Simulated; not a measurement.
# O_i (6-fold void) in Li3VO4 (Pmn2_1), charge −2, part 2 of 2

How does the lattice of Li3VO4 (Pmn2_1) respond to O_i (6-fold void) at charge −2, and which states lie at the filling edge? The model is a cell of 64 host atoms with 1 O put in.

Plane-wave PAW DFT, PBEsol; relaxation and single points of a defect supercell at fixed charge in a uniform background.

So far: Starting point; Geometry, PBEsol.

**3. Single point**

Level of this step: plane-wave PAW DFT, PBEsol; single point of a charged defect supercell on the structure relaxed with PBEsol.

The relaxed structure is kept and the sampling changed to a 2×2×2 shifted mesh. This run also reports how far each state near the gap is spread, and the spin density at the nuclei.

The sampling is now a 2×2×2 shifted mesh.

qm2_M2.point/input.yaml reads:

```yaml
crystal:
  checkpoint: "../qm2_M2.relax_smeared.run"
  host: checkpoint
total_charge: -2
basis:
  ecutwfc: 420
  xc_grid: 2
hamiltonian:
  xc: pbesol
kpoints:
  mp_grid: { grid: [2, 2, 2], shift: [0.5, 0.5, 0.5] }
magnetization:
  spin_polarized: true
  initial_magnetization: 2
  spin_locking: { lock_magnetization: hard }
scf:
  occupations: { method: fermi_dirac, width: 0.01 }
  max_iter: 60
output:
  forces: true
  eigenvalues: true
  charged_corrections:
    epsilon: [3.25, 3.13, 3.33]
    static_epsilon: [6.65, 6.29, 7.7]
    defect_position: [0.414178, 0.165194, 0.248984]
  eigenstates: { localisation: true }
  populations: true
  efg: {}
  band_densities: [{ bands: [v1, v1] }, { bands: [c1, c1] }]
  write_density: true
  write_potential: true
  volumetric_format: npy
checkpoint:
  read: "../qm2_M2.relax_smeared.run"
  write: "../qm2_M2.point.run"
  compress: false
  write_wavefunctions: false
  write_every: 100000
```

The run is started by

```bash
dft run input.yaml --threads 4 --pin off --max-ram 7536MiB --backend cpu --events-out ev --progress --plain --runs-dir out
```

Numbers of over 12 decimals in the logs are rounded to 6 here.

The log of the run:

```text
[...]
crystal.checkpoint: the structure is that of <dir>, a `relax` run, at its step 23: its result, under pbesol at a charge of -2 e; 65 atoms read, 0 with a starting moment; crystal.structure_sha256 for this input is
[...]
Crystal: 65 atoms, lattice volume = 670.475 Å³
Basis set: ecut = 420 eV, 13091 PW (Γ), exchange–correlation on 144×144×144 points (8 copies of the dense FFT grid, shifted against one another)
Bands: 254, of which v1, the nominal top of the filled ones, is band 188 counted from 1 (187 counted from 0)
Symmetry: 1 space group operations
[...]
k-points: 4 of 8 (time reversal used)
[...]
Stability of the state it starts from, as read at its close in the collinear treatment: not read negative (Ritz values of 1 − χ₀K, real part plus size of imaginary part, from 0.83 to 1.0, by its mixing steps under no symmetry); [...]
Starting moments: Σ|m| = 2 μB on 65 of 65 sites; this step starts from the density that it was given
[...]
iter 1 solved again at ethr=1.55e-5 eV; its pass at ethr=3.10e-3 eV (dr2=5.84e-2 eV) is discarded
[...]
SCF iter  27: F=-46517.104630 eV  HF=-46517.104630 eV  |F-HF|=1.31e-8  |Δ(HF+E_count)|=   1.17e-8  Δρ=9.73e-7 (↑9.73e-7 ↓3.53e-7)  dr2=1.65e-8  dr2_m=1.29e-9  M=2.000 μB ∫|m|=2.153 μB  ethr=2.66e-11  ⟨swp⟩=4.0  Hψ=8047  notcnv=0
SCF 1 converged in 27 iterations: F = -46517.104630 eV  dr2 = 1.65e-8
[...]
SCF converged after 27 iterations
[...]
Magnetization: 2.0000 μB (189.0000 up, 187.0000 down)
Absolute magnetization: 2.1568 μB (∫|ρ↑−ρ↓|, with the PAW one-centre terms)
[...]
Per-site moments (μB) at R_I (Å): [(0.000210975, 0.800495), (0.000329506, 0.798183), (0.000244945, 0.789659), [... 62 left out ...]
Free energy (F): -46517.104630 eV
[...]
Internal energy: -46517.089758 eV  (E = F + TS)
E sigma→0 (E₀):  -46517.097194 eV
Entropy (-TS):   -0.014872 eV (-0.229 meV/atom)
Fermi energy:    6.551541 (↑ 7.272212, ↓ 5.002112) eV
[...]
--- Forces (eV/Å), atoms counted from 1 ---
  atom   1  Li     0.00122249     0.00737317     0.00116986
  atom   2  Li     0.00247765    -0.00454511     0.00485602
  [... 2 atoms left out ...]
  atom   5  Li     0.00176921     0.00150807    -0.00236333
  [... 3 atoms left out ...]
  atom   9  Li    -0.00512298     0.00602057     0.00143815
  [... 4 atoms left out ...]
  atom  14  Li    -0.00281244     0.00926468     0.00127467
  [... 8 atoms left out ...]
  atom  23  Li    -0.00310737     0.00467598     0.00465743
  [... 1 atom left out ...]
  atom  25  V      0.00017301     0.00868021    -0.06064205
  [... 7 atoms left out ...]
  atom  33  O     -0.00542917    -0.01073281     0.00781638
  [... 13 atoms left out ...]
  atom  47  O      0.00170037     0.01050282     0.01234123
  [... 9 atoms left out ...]
  atom  57  O     -0.00039920    -0.02000622     0.02476479
  [... 7 atoms left out ...]
  atom  65  O     -0.00133893    -0.02925071     0.00444051
  max |Σ_I F_I| component: 5.56e-6 eV/Å
--- PAW observables at the nuclei: V_zz in 10²¹ V/m², potentials from the cell's mean, atoms counted from 1 ---
  atom   1  Li V_zz =    -0.135315   η = 0.3097   by run symmetry: allowed
            electrostatic potential = -167.880292 V   contact ρ = 93.066396 e/Å³   contact ρ_s (e/Å³): all electrons +0.000970, valence +0.000970
  [... 6 lines on atoms farther from the defect left out ...]
  atom   5  Li V_zz =    +0.051822   η = 0.6970   by run symmetry: allowed
[...]
atom   9  Li V_zz =    -0.188861   η = 0.9085   by run symmetry: allowed
[...]
atom  14  Li V_zz =    +0.104309   η = 0.4212   by run symmetry: allowed
[...]
atom  23  Li V_zz =    -0.042739   η = 0.4083   by run symmetry: allowed
[...]
atom  25  V  V_zz =    +4.712941   η = 0.7848   by run symmetry: allowed
[...]
atom  33  O  V_zz =    -3.485025   η = 0.4696   by run symmetry: allowed
[...]
atom  47  O  V_zz =    +1.440396   η = 0.5164   by run symmetry: allowed
[...]
atom  57  O  V_zz =    +0.812649   η = 0.4434   by run symmetry: allowed
[...]
atom  65  O  V_zz =    +9.452418   η = 0.6257   by run symmetry: allowed
[...]
F Makov-Payne    = n/a  (the rows are of the electrons' constant alone; dft place-levels tells what screens the charge)
[...]
--- Band table (eV; the first three rows and the last of 8) ---
[...]
[... further k-points left out ...]
--- Löwdin populations: 65 sites ---
  site symbol       q [e]    m [muB]
     0     Li      2.2719     0.0006
     1     Li      2.2684     0.0008
  [... 2 atoms left out ...]
     4     Li      2.2729     0.0015
  [... 3 atoms left out ...]
     8     Li      2.2652    -0.0025
  [... 4 atoms left out ...]
    13     Li      2.2720    -0.0030
  [... 8 atoms left out ...]
    22     Li      2.2706     0.0008
  [... 1 atom left out ...]
    24      V     11.7027     0.1663
  [... 7 atoms left out ...]
    32      O      6.8849     0.0274
  [... 13 atoms left out ...]
    46      O      6.8324     0.0059
  [... 9 atoms left out ...]
    56      O      6.7718     0.0010
  [... 7 atoms left out ...]
    64      O      6.7382     0.5193
  spilling = 0.006371 (of n_electrons = 376.000000)
--- Band densities, each state counted as filled ---
  window                                       electrons  max residual (eV)  cut levels
  bands: [v1, v1]                    1.000000 + 1.000000             1.7e-6           0
  bands: [c1, c1]                    1.000000 + 1.000000             4.1e-6           0
```

Elapsed: 2.5 min, on 4 threads of Arm Neoverse V2, shared host; peak memory 3.7 GiB; 10 min of CPU time.

Under PBEsol at a 2×2×2 shifted mesh the largest force component on this structure is 0.07 eV/Å.

From eigenstates.tsv, first k-point; energies on the run's zero. The participation number counts the atoms that a state is spread over, of 65; bands count from 0.

| spin | band | energy (eV) | occupation | participation | largest share on | share |
| --- | --- | --- | --- | --- | --- | --- |
| down | 181 | 3.124 | 1.00 | 22.9 | O43 | 0.11 |
| down | 182 | 3.192 | 1.00 | 13.2 | O40 | 0.19 |
| down | 183 | 3.367 | 1.00 | 8.0 | O33 | 0.25 |
| down | 184 | 3.551 | 1.00 | 7.5 | O40 | 0.24 |
| down | 185 | 3.982 | 1.00 | 6.1 | O33 | 0.27 |
| down | 186 | 4.173 | 1.00 | 5.2 | O65 | 0.32 |
| down | 187 | 5.836 | 0.00 | 3.2 | O65 | 0.43 |
| down | 188 | 7.406 | 0.00 | 8.7 | V31 | 0.20 |
| down | 189 | 7.419 | 0.00 | 9.8 | V28 | 0.21 |
| down | 190 | 7.445 | 0.00 | 6.9 | V31 | 0.33 |
| down | 191 | 7.467 | 0.00 | 10.6 | V32 | 0.18 |
| up | 183 | 3.193 | 1.00 | 16.5 | O40 | 0.16 |
| up | 184 | 3.416 | 1.00 | 6.6 | O33 | 0.30 |
| up | 185 | 3.726 | 1.00 | 7.2 | O33 | 0.22 |
| up | 186 | 3.907 | 1.00 | 5.9 | O65 | 0.28 |
| up | 187 | 4.574 | 1.00 | 3.8 | O65 | 0.37 |
| up | 188 | 7.268 | 0.60 | 9.7 | V25 | 0.22 |
| up | 189 | 7.300 | 0.06 | 13.1 | V29 | 0.15 |
| up | 190 | 7.315 | 0.01 | 10.6 | V26 | 0.22 |
| up | 191 | 7.328 | 0.00 | 12.4 | V32 | 0.18 |
| up | 192 | 7.349 | 0.00 | 8.8 | V30 | 0.22 |
| up | 193 | 7.365 | 0.00 | 6.5 | V32 | 0.30 |

Löwdin populations of the atoms near the centre, and their excess over far atoms of the same element, which can also hold differences between inequivalent host sites (the log counts sites from 0):

| atom | distance from the centre (Å) | electrons | excess |
| --- | --- | --- | --- |
| O65 | 0.58 | 6.738 | -0.104 |
| Li23 | 1.78 | 2.271 | 0.002 |
| Li5 | 1.89 | 2.273 | 0.004 |
| Li9 | 1.98 | 2.265 | -0.003 |
| Li14 | 2.32 | 2.272 | 0.004 |
| V25 | 2.32 | 11.703 | -0.007 |
| Li1 | 2.33 | 2.272 | 0.003 |
| O47 | 2.37 | 6.832 | -0.010 |

The largest moments in the atoms' spheres: O65 0.43, O42 0.36, V29 0.15, V25 0.13, V26 0.11, V30 0.09 μB.

Contact couplings A = (2/3) μ0 ge μB gN μN ρs / (2S h), for each element's most abundant magnetic isotope:

| atom | isotope | distance from the centre (Å) | contact spin density (e/Å³) | A (MHz) |
| --- | --- | --- | --- | --- |
| V25 | 51V | 2.32 | -0.332 | -29.0 |
| O42 | 17O | 2.63 | 0.497 | -22.3 |
| O65 | 17O | 0.58 | 0.370 | -16.6 |
| V29 | 51V | 4.85 | -0.160 | -13.9 |
| V26 | 51V | 4.88 | -0.121 | -10.6 |
| V30 | 51V | 4.86 | -0.0952 | -8.3 |
| V32 | 51V | 3.67 | -0.0706 | -6.2 |
| O56 | 17O | 4.74 | 0.106 | -4.8 |
| V31 | 51V | 3.71 | -0.0510 | -4.4 |
| V27 | 51V | 4.13 | -0.0492 | -4.3 |

Spin density in the ab plane at fractional z = 0.249, through the centre, with atoms of Li and O within 0.45 Å of it.

Ten even steps from '_' (0.00 e/Å³) to '@' (0.63 e/Å³), each cell a mean:
```
______________________________________________________
______________________________________________________
______________________________________________________
______________________________________________________
______________________________________________________
______________________________________________________
______________________________________________________
______________________________________________________
______________________________________________________
______________________________________________________
______________________________________________________
______________________________________________________
______________________________________________________
______________________________________________________
______________________________________________________
______________________________________________________
______________________________________________________
______________________________________________________
______________________..______________________________
__________________..==--______________________________
__________________++@@--______________________________
__________________::..________________________________
______________________________________________________
______________________________________________________
```
Columns run along a (9.6 Å), rows up along b (9.6 Å). Atoms in or near the plane, at fractional coordinates: Li at (0.40, 0.36), Li at (0.94, 0.90), Li at (0.33, 0.89), Li at (0.85, 0.39), O at (0.18, 0.17), O at (0.72, 0.68), O at (0.15, 0.67), O at (0.66, 0.18), O at (0.35, 0.10).

Electrostatic potential energy in the ab plane at fractional z = 0.249, through the centre, with atoms of Li and O within 0.45 Å of it. With pseudopotentials it is smooth inside the atoms' cores, unlike the true potential.

Ten even steps from '0' (-26 eV) to '9' (9 eV), each cell a mean:
```
999999999766899985457789988
999999996325899888889998657
999999984137996799999986337
999999986579986899999985368
999999998999998899999987789
999986799999998789987899999
999710289999987789611699999
998200589999988896000699999
998214777899999994004999999
999864236789999997469999999
999841024359999999999999999
999720142279999999999999889
998744577899999999999986568
998878899987899999999852269
868999999743689999999742489
778999997302699999999866899
889999997336899999999999999
888999998779999999757999999
779964699999999996105999998
889400499854899982027999998
997100798301899985567789999
998337896106999998632578999
999888998689999986201446999
999989999999999984103437999
```
Columns run along a (9.6 Å; values clipped at the 3rd and 97th percentile), rows up along b (9.6 Å). Atoms in or near the plane, at fractional coordinates: Li at (0.40, 0.36), Li at (0.94, 0.90), Li at (0.33, 0.89), Li at (0.85, 0.39), O at (0.18, 0.17), O at (0.72, 0.68), O at (0.15, 0.67), O at (0.66, 0.18), O at (0.35, 0.10).

Valence density in the ab plane at fractional z = 0.249, through the centre, with atoms of Li and O within 0.45 Å of it. It is the smooth field of the valence electrons, not physical close to the nuclei.

Ten steps, logarithmic in the rise over the least value, from '_' (0.0 e/Å³) to '@' (5.9 e/Å³), each cell a mean:
```
..................::--::....::----==++++++**++==::....
::....__________--####==::--==++==------------::--==--
::....________..++%%**::--++****==--::........==##**--
..________....::--==::::==++**++--::..........==**==..
______..::------::....::--====--::....::::::::::....__
____..--++****==::......::::::::....--++++++--::______
__..--**%%@@##++::..........::::::==**%%%%**==..______
__::++%%@@@@##==::..............--**@@@@@@**--..______
..--++##%%##++==--------::....::==##@@@@##==::________
..::==++++++**++++++++==::....::==**##**==::..________
..::::--++####****##**==::......--====--::..__________
....::--++####**####**--..__....::::....______......__
..::--==++++++++**++==::............________..--==::..
--==++==------------::::........____________==####--::
++**++==::....::..--**##==....____________..**##++::--
****++--........::**@@##--..__________....::----::::==
++==--......::..::**##==....______..::--==--::....::==
--::::::--====--::::::::::....__..--++****==::....::::
::::::==**##**==::::--==--::....--**%%%%**==::........
..::==##@@@@##==--++****++--::::++##%%%%++--::........
..--**%%@@%%**==++##%%##++--..--++****++==--------::..
..--++####**====**%%%%**==::..::--==++++++++++++==::..
..--==++==----==++**++==::......::--**####**##**++::..
..::::::::..::::------....__....::==**##**####**==::..
```
Columns run along a (9.6 Å), rows up along b (9.6 Å). Atoms in or near the plane, at fractional coordinates: Li at (0.40, 0.36), Li at (0.94, 0.90), Li at (0.33, 0.89), Li at (0.85, 0.39), O at (0.18, 0.17), O at (0.72, 0.68), O at (0.15, 0.67), O at (0.66, 0.18), O at (0.35, 0.10).

From the caveats of place-levels on the PBEsol run of this state at a 2×2×2 shifted mesh, each cut to its opening words:

- charge −2 (2 μB): it parts from the run at its places by a charge that spreads by about 2.2 Å along one vector (1.4 Å or more is wide), by its potential at epsilon [3.25, 3.13, [...]
- charge −2 (2 μB): its alignment with the host at atomic sites is doubtful: the mean over the far sites moves by -0.0953 eV from their farther parts to their nearer, more than [...]
- charge −2 (2 μB): the far atoms show a dipole or second moment of the defect's charge, for which the correction takes or leaves out 0.098 eV: further moments aren't read, and [...]
- charge −2 (2 μB): its displacements don't fall off away from the defect: farther atoms stand 0.071 Å off the host's places
- charge −2 (2 μB): its moments are held at its close (magnetization.spin_locking), by a field of 0.719 eV a Bohr magneton, and its energy and levels are of the state that this [...]

**4. What came out**

| Quantity | Value |
| --- | --- |
| charge | −2 |
| total moment | 2.00 μB, locked in the input |
| energy over the lowest state of this charge, uncorrected | 1.93 eV |
| energy gained in the first finished relaxation of this state as set up | 4.26 eV, from the start as set up |
| largest displacement from the places given at the start | 0.65 Å |
| neighbours of O65 | V 1.88, Li 1.90, Li 2.00, O 2.05, Li 2.21, Li 2.23 Å |
| correction by place-levels, image charge and alignment (PBEsol) | 0.61 eV |
| states at the filling edge | filled in part |
| largest moment in an atom's sphere | 0.43 μB on O65 |

What this shows: At charge −2 the cell relaxes by 4.26 eV from its start (a figure that depends in part on that start) in its first finished relaxation; after the last one (PBEsol) atoms stand up to 0.65 Å from the places given at the start. place-levels (PBEsol) holds charge −2 at 0 μB (lowest) and 2 μB (1.80 eV over the lowest), and puts (−1/−2) at 2.85 eV (no change of the lowest state) above the valence top, with a gap of 4.05 eV. Another run of this charge, with another spin or start, lies 1.93 eV lower under PBEsol at a 2×2×2 shifted mesh, so this is not the ground state. The energy fell by 4.263 eV from the randomly displaced start; against the sites as typed, O42 ends farthest off, by 0.65 Å, once the mean shift is taken out. Under PBEsol at a 2×2×2 shifted mesh, some levels at the filling edge are filled in part, under a smearing of 0.01 eV. Fixed occupations did not converge here, and a width of 0.01 eV did. Limits: PBEsol makes the gap too small and tends to spread out bound carriers.

[Logs are printed without paths, hosts, clocks, repeated set-up lines and the standing remarks that a program may print on its own settings, such as how far it seeks lower states.]

[Hosts, paths, dates, database ids (printed as entryN), source tags and the programs' standing remarks are cut or masked in the printed files.]

[A defect's name tells the site on which it was built; relaxed atoms can leave that site.]

[For some hosts the program warned that the k-mesh of the response run may be too coarse for force constants and the static dielectric constant; such warnings are not shown here.]
